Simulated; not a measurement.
# Charge state −1 of N_Al in AlN (F-43m), part 2 of 2

One charge state (−1) of a antisite in AlN (F-43m), run in a cell of 54 host atoms with 1 Al taken out and 1 N put in.

Plane-wave PAW DFT, r2SCAN; relaxation and single points of a defect supercell at fixed charge in a uniform background.

So far. Step 2 (Geometry, r2SCAN): Among the atoms that came to bonding distance: N34–N35 1.36 Å (from 1.89).

## (3) Single point on the relaxed structure

Level of this step: plane-wave PAW DFT, r2SCAN; single point of a charged defect supercell on the structure relaxed with r2SCAN; PAW set soft_1.

Defect states can disperse in a cell of this size, so the energy is taken again at a 2×2×2 shifted mesh, on the relaxed structure. This run also reports how far each state near the gap is spread, and the spin density at the nuclei.

The sampling is now a 2×2×2 shifted mesh.

Contents of qm1_M1.point/input.yaml:

```yaml
crystal:
  checkpoint: "../qm1_M1.relax.run"
  host: checkpoint
total_charge: -1
basis:
  ecutwfc: 500
  xc_grid: 2
hamiltonian:
  xc: r2scan
  pseudopotentials: { kind: paw, paw: { folder: soft_1 } }
kpoints:
  mp_grid: { grid: [2, 2, 2], shift: [0.5, 0.5, 0.5] }
magnetization:
  spin_polarized: true
  initial_magnetization: 1
  spin_locking: { lock_magnetization: hard }
scf:
  occupations: { method: fermi_dirac, width: 0.01 }
  max_iter: 60
output:
  forces: true
  eigenvalues: true
  charged_corrections:
    epsilon: 4.64
    static_epsilon: 8.51
    defect_position: [0.333333, 0.666667, 0.666667]
  eigenstates: { localisation: true }
  populations: true
  efg: {}
checkpoint:
  read: "../qm1_M1.relax.run"
  write: "../qm1_M1.point.run"
  compress: false
  write_wavefunctions: false
  write_every: 100000
```

The run is started by

```bash
$ dft run input.yaml --threads 4 --pin off --max-ram 7536MiB --backend cpu --events-out ev --progress --plain --runs-dir out
```

Numbers of over 12 decimals in the logs are rounded to 6 here.

Log:

```text
[...]
crystal.checkpoint: the structure is that of <dir>, a `relax` run, at its step 17: its result, under r2scan at a charge of -1 e; 54 atoms read, 0 with a starting moment; crystal.structure_sha256 for this input is
[...]
Crystal: 54 atoms, lattice volume = 563.102 Å³
Basis set: ecut = 500 eV, 14331 PW (Γ), exchange–correlation on 144×144×144 points (8 copies of the dense FFT grid, shifted against one another)
Bands: 164, of which v1, the nominal top of the filled ones, is band 110 counted from 1 (109 counted from 0)
Symmetry: 1 space group operations
[...]
k-points: 4 of 8 (time reversal used)
[...]
Stability of the state it starts from, as read at its close in the collinear treatment: not read, because the mixer in use, unlike msr1, does not test its closes by its own steps (another_mixer); its run was given moments
Starting moments: Σ|m| = 1 μB on 54 of 54 sites; this step starts from the density that it was given
[...]
SCF iter  10: F=-24893.010256 eV  HF=-24893.010256 eV  |F-HF|=2.53e-8  |Δ(HF+E_count)|=   1.13e-7  Δρ=1.85e-6 (↑1.85e-6 ↓1.84e-6)  dr2=5.48e-8  dr2_τ=6.33e-10  dr2_m=8.04e-10  M=1.000 μB ∫|m|=1.107 μB  ethr=4.57e-11  ⟨swp⟩=11.1  Hψ=6640  notcnv=0
SCF 1 converged in 10 iterations: F = -24893.010256 eV  dr2 = 5.48e-8
[...]
this state was not tested for a lower state beside it, because the mixer in use, unlike msr1, does not test its closes by its own steps (another_mixer; see scf.mixing.algorithm and scf.lower_state_search)
SCF converged after 10 iterations
Magnetization: 1.0000 μB (110.0000 up, 109.0000 down)
Absolute magnetization: 1.1090 μB (∫|ρ↑−ρ↓|, with the PAW one-centre terms)
[...]
Per-site moments (μB) at R_I (Å): [(-1.0497048614602864e-5, 0.778147), (0.000147665, 0.779111), (8.517325070494665e-5, 0.776076), [... 51 left out ...]
Free energy (F): -24893.010256 eV
[...]
Internal energy: -24893.010256 eV  (E = F + TS)
E sigma→0 (E₀):  -24893.010256 eV
Fermi energy:    8.897143 (↑ 8.897216, ↓ 8.880124) eV
[...]
--- Forces (eV/Å), atoms counted from 1 ---
  atom   1  Al     0.02481062     0.05641966     0.05418413
  atom   2  N     -0.03146784    -0.03122731    -0.03172425
  [... 10 atoms left out ...]
  atom  13  Al    -0.02702088     0.06137790     0.07323617
  [... 3 atoms left out ...]
  atom  17  Al    -0.00392552     0.03568433     0.02207371
  atom  18  N     -0.00112757     0.25607874    -0.05175766
  [... 6 atoms left out ...]
  atom  25  Al     0.05967326    -0.02774266     0.07405149
  [... 3 atoms left out ...]
  atom  29  Al     0.03572306    -0.00204897     0.02200335
  atom  30  N      0.25437545    -0.00207818    -0.05287455
  atom  31  Al     0.03276214     0.03298329     0.04420073
  [... 2 atoms left out ...]
  atom  34  N      0.09412821     0.09481820     0.12649485
  atom  35  N     -0.22289815    -0.22300095    -0.00360059
  atom  36  N     -0.12768836    -0.12841901    -0.08678771
  [... 18 atoms left out ...]
  max |Σ_I F_I| component: 3.27e-2 eV/Å
--- PAW observables at the nuclei: V_zz in 10²¹ V/m², potentials from the cell's mean, atoms counted from 1 ---
  [... 24 lines on atoms farther from the defect left out ...]
  atom  13  Al V_zz =    -1.589669   η = 0.6756   by run symmetry: allowed
            electrostatic potential = -1230.635432 V   contact ρ = 10108.268115 e/Å³   contact ρ_s (e/Å³): all electrons -0.023060, valence -0.022390
  [... 6 lines on atoms farther from the defect left out ...]
  atom  17  Al V_zz =    -1.617170   η = 0.1397   by run symmetry: allowed
[...]
atom  18  N  V_zz =    +4.252446   η = 0.0823   by run symmetry: allowed
[...]
atom  25  Al V_zz =    -1.589610   η = 0.6758   by run symmetry: allowed
[...]
atom  29  Al V_zz =    -1.617952   η = 0.1387   by run symmetry: allowed
[...]
atom  30  N  V_zz =    +4.247010   η = 0.0822   by run symmetry: allowed
[...]
atom  31  Al V_zz =    -2.903205   η = 0.1728   by run symmetry: allowed
[...]
atom  34  N  V_zz =    +5.784374   η = 0.3829   by run symmetry: allowed
[...]
atom  35  N  V_zz =    -8.935090   η = 0.8205   by run symmetry: allowed
[...]
atom  36  N  V_zz =    -1.786294   η = 0.0035   by run symmetry: allowed
[...]
--- Charged-cell corrections in eV (Makov–Payne, q = -1.000 e, ε = 4.640 of the electrons, 8.510 with the ions) ---
[...]
E_corr1          = +0.542727  (monopole, q²α_M/2εL)
  F Makov-Payne    = n/a  (the rows are of the electrons' constant alone; dft place-levels tells what screens the charge)
[...]
--- Band table (eV; the first three rows and the last of 8) ---
[...]
[... further k-points left out ...]
--- Löwdin populations: 54 sites ---
  site symbol       q [e]    m [muB]
     0     Al      1.8973    -0.0000
     1      N      6.0536     0.0002
  [... 10 atoms left out ...]
    12     Al      1.8948    -0.0012
  [... 3 atoms left out ...]
    16     Al      1.8861     0.0001
    17      N      5.9301     0.0823
  [... 6 atoms left out ...]
    24     Al      1.8948    -0.0012
  [... 3 atoms left out ...]
    28     Al      1.8862     0.0001
    29      N      5.9303     0.0825
    30     Al      1.9061     0.0000
  [... 2 atoms left out ...]
    33      N      5.5692     0.1233
    34      N      5.0568     0.5980
    35      N      6.0952     0.0168
  [... 18 atoms left out ...]
  spilling = 0.008259 (of n_electrons = 219.000000)
```

Elapsed: 92 s, on 4 threads of Arm Neoverse V2, shared host; peak memory 2.9 GiB; 5.9 min of CPU time.

The column dr2 measures how far the density is from self-consistency, as an energy; F and HF (Harris–Foulkes) agree once it is small.

Under r2SCAN at a 2×2×2 shifted mesh the largest force component on this structure is 0.26 eV/Å, so it isn't at rest in these settings.

States next to the filling edge at the first k-point, on the run's own zero (eigenstates.tsv). The participation number counts the atoms that a state is spread over, of 54; bands count from 0.

```csv
spin,band,energy (eV),occupation,participation,largest share on,share
down,103,6.286,1.00,23.3,N2,0.08
down,104,6.546,1.00,9.6,N36,0.27
down,105,6.549,1.00,8.3,N36,0.30
down,106,7.038,1.00,9.6,N18,0.19
down,107,7.285,1.00,8.0,N36,0.23
down,108,7.952,1.00,4.5,N36,0.43
down,109,9.569,0.00,3.9,N35,0.47
down,110,9.961,0.00,4.8,N35,0.39
down,111,11.703,0.00,45.9,Al9,0.04
down,112,11.742,0.00,46.4,Al37,0.04
down,113,11.809,0.00,46.8,Al9,0.04
up,104,6.520,1.00,11.1,N36,0.24
up,105,6.532,1.00,8.7,N36,0.29
up,106,6.880,1.00,11.9,N18,0.16
up,107,6.946,1.00,8.7,N35,0.21
up,108,7.534,1.00,6.6,N36,0.29
up,109,8.138,1.00,6.5,N36,0.31
up,110,9.565,0.00,4.7,N35,0.39
up,111,11.691,0.00,46.2,Al21,0.04
up,112,11.719,0.00,45.5,Al37,0.04
up,113,11.798,0.00,46.9,Al9,0.04
up,114,11.989,0.00,48.2,N40,0.03
```

Under r2SCAN at the first k-point of a 2×2×2 shifted mesh, the highest filled state is spin up, spread over 7 of 54 atoms, and the lowest empty one, 1.43 eV above it, is spin up, spread over 5 of 54 atoms.

Löwdin populations of the atoms near the centre, and their excess over far atoms of the same element, which can also hold differences between inequivalent host sites (the log counts sites from 0):

```csv
atom,distance from the centre (Å),electrons,excess
N35,0.90,5.057,-0.999
N34,1.81,5.569,-0.486
N18,2.09,5.930,-0.125
N30,2.09,5.930,-0.125
N36,2.09,6.095,0.040
Al17,3.05,1.886,-0.012
Al29,3.05,1.886,-0.012
Al13,3.06,1.895,-0.003
```

The largest moments in the atoms' spheres: N35 0.32, N34 0.06, N30 0.06, N18 0.06, N32 0.02, N36 0.01 μB.

Contact couplings A = (2/3) μ0 ge μB gN μN ρs / (2S h), for each element's most abundant magnetic isotope:

```csv
atom,isotope,distance from the centre (Å),contact spin density (e/Å³),A (MHz)
N35,14N,0.90,2.33,111.6
N30,14N,2.09,0.231,11.1
N18,14N,2.09,0.231,11.0
Al33,27Al,3.14,0.0476,8.2
Al29,27Al,3.05,-0.0340,-5.9
Al17,27Al,3.05,-0.0339,-5.9
N34,14N,1.81,0.107,5.1
Al25,27Al,3.07,-0.0231,-4.0
Al13,27Al,3.06,-0.0231,-4.0
N32,14N,4.70,0.0795,3.8
```

From the caveats of place-levels on the r2SCAN run of this state at a 2×2×2 shifted mesh, each cut to its opening words:

- charge −1 (1 μB): its alignment with the host at atomic sites is doubtful: the mean over the far sites moves by +0.1821 eV from their farther parts to their nearer, more than [...]
- charge −1 (1 μB): flagged: stability check not made

## (4) Outcome

```json
{
  "charge": "−1",
  "total moment": "1.00 μB, locked in the input",
  "energy gained in the first finished relaxation of this state as set up": "3.30 eV, from the randomly displaced start",
  "largest displacement from the ideal sites": "0.91 Å",
  "neighbours of N35": "N 1.36, N 2.17, N 2.17, Al 2.26, Al 2.57, Al 2.57 Å",
  "correction by place-levels, image charge and alignment (r2SCAN)": "0.43 eV",
  "move of N35 off its site": "0.90 Å",
  "highest filled state at the first k-point": "spin up, spread over 7 of 54 atoms",
  "lowest empty state at the first k-point": "1.43 eV above it, spin up, spread over 5 of 54 atoms"
}
```

In words: At charge −1 the cell relaxes by 3.30 eV from its start (a figure that depends in part on that start) in its first finished relaxation; after the last one (r2SCAN) atoms stand up to 0.91 Å from the ideal sites; at the first k-point the highest filled state is spread over 7 of 54 atoms and the lowest empty one lies 1.43 eV above it. place-levels (r2SCAN) holds charge −1 at 1 μB, and puts (0/−1) at 2.60 eV and (−1/−2) at 3.55 eV above the valence top, with a gap of 3.92 eV. The energy fell by 3.296 eV from the randomly displaced start; against the sites as typed, N35 ends farthest off, by 0.91 Å, once the mean shift is taken out. N35 ends 0.90 Å from where it was put, so the defect's name tells the start alone. Against a neutral run at the same places, place-levels reads the difference in charge as narrow (1.17 Å where it is widest against the cell, wide from 1.31 Å); the carrier so read can be that of either run. What this leaves open: r2SCAN makes the gap too small and tends to spread out bound carriers; force components of up to 0.26 eV/Å remain in a run at the final settings.

[Logs are printed without paths, hosts, clocks, repeated set-up lines and the standing remarks that a program may print on its own settings, such as how far it seeks lower states.]

[Hosts, paths, dates, database ids (printed as entryN), source tags and the programs' standing remarks are cut or masked in the printed files.]

[A defect's name tells the site on which it was built; relaxed atoms can leave that site.]

[For some hosts the program warned that the k-mesh of the response run may be too coarse for force constants and the static dielectric constant; such warnings are not shown here.]
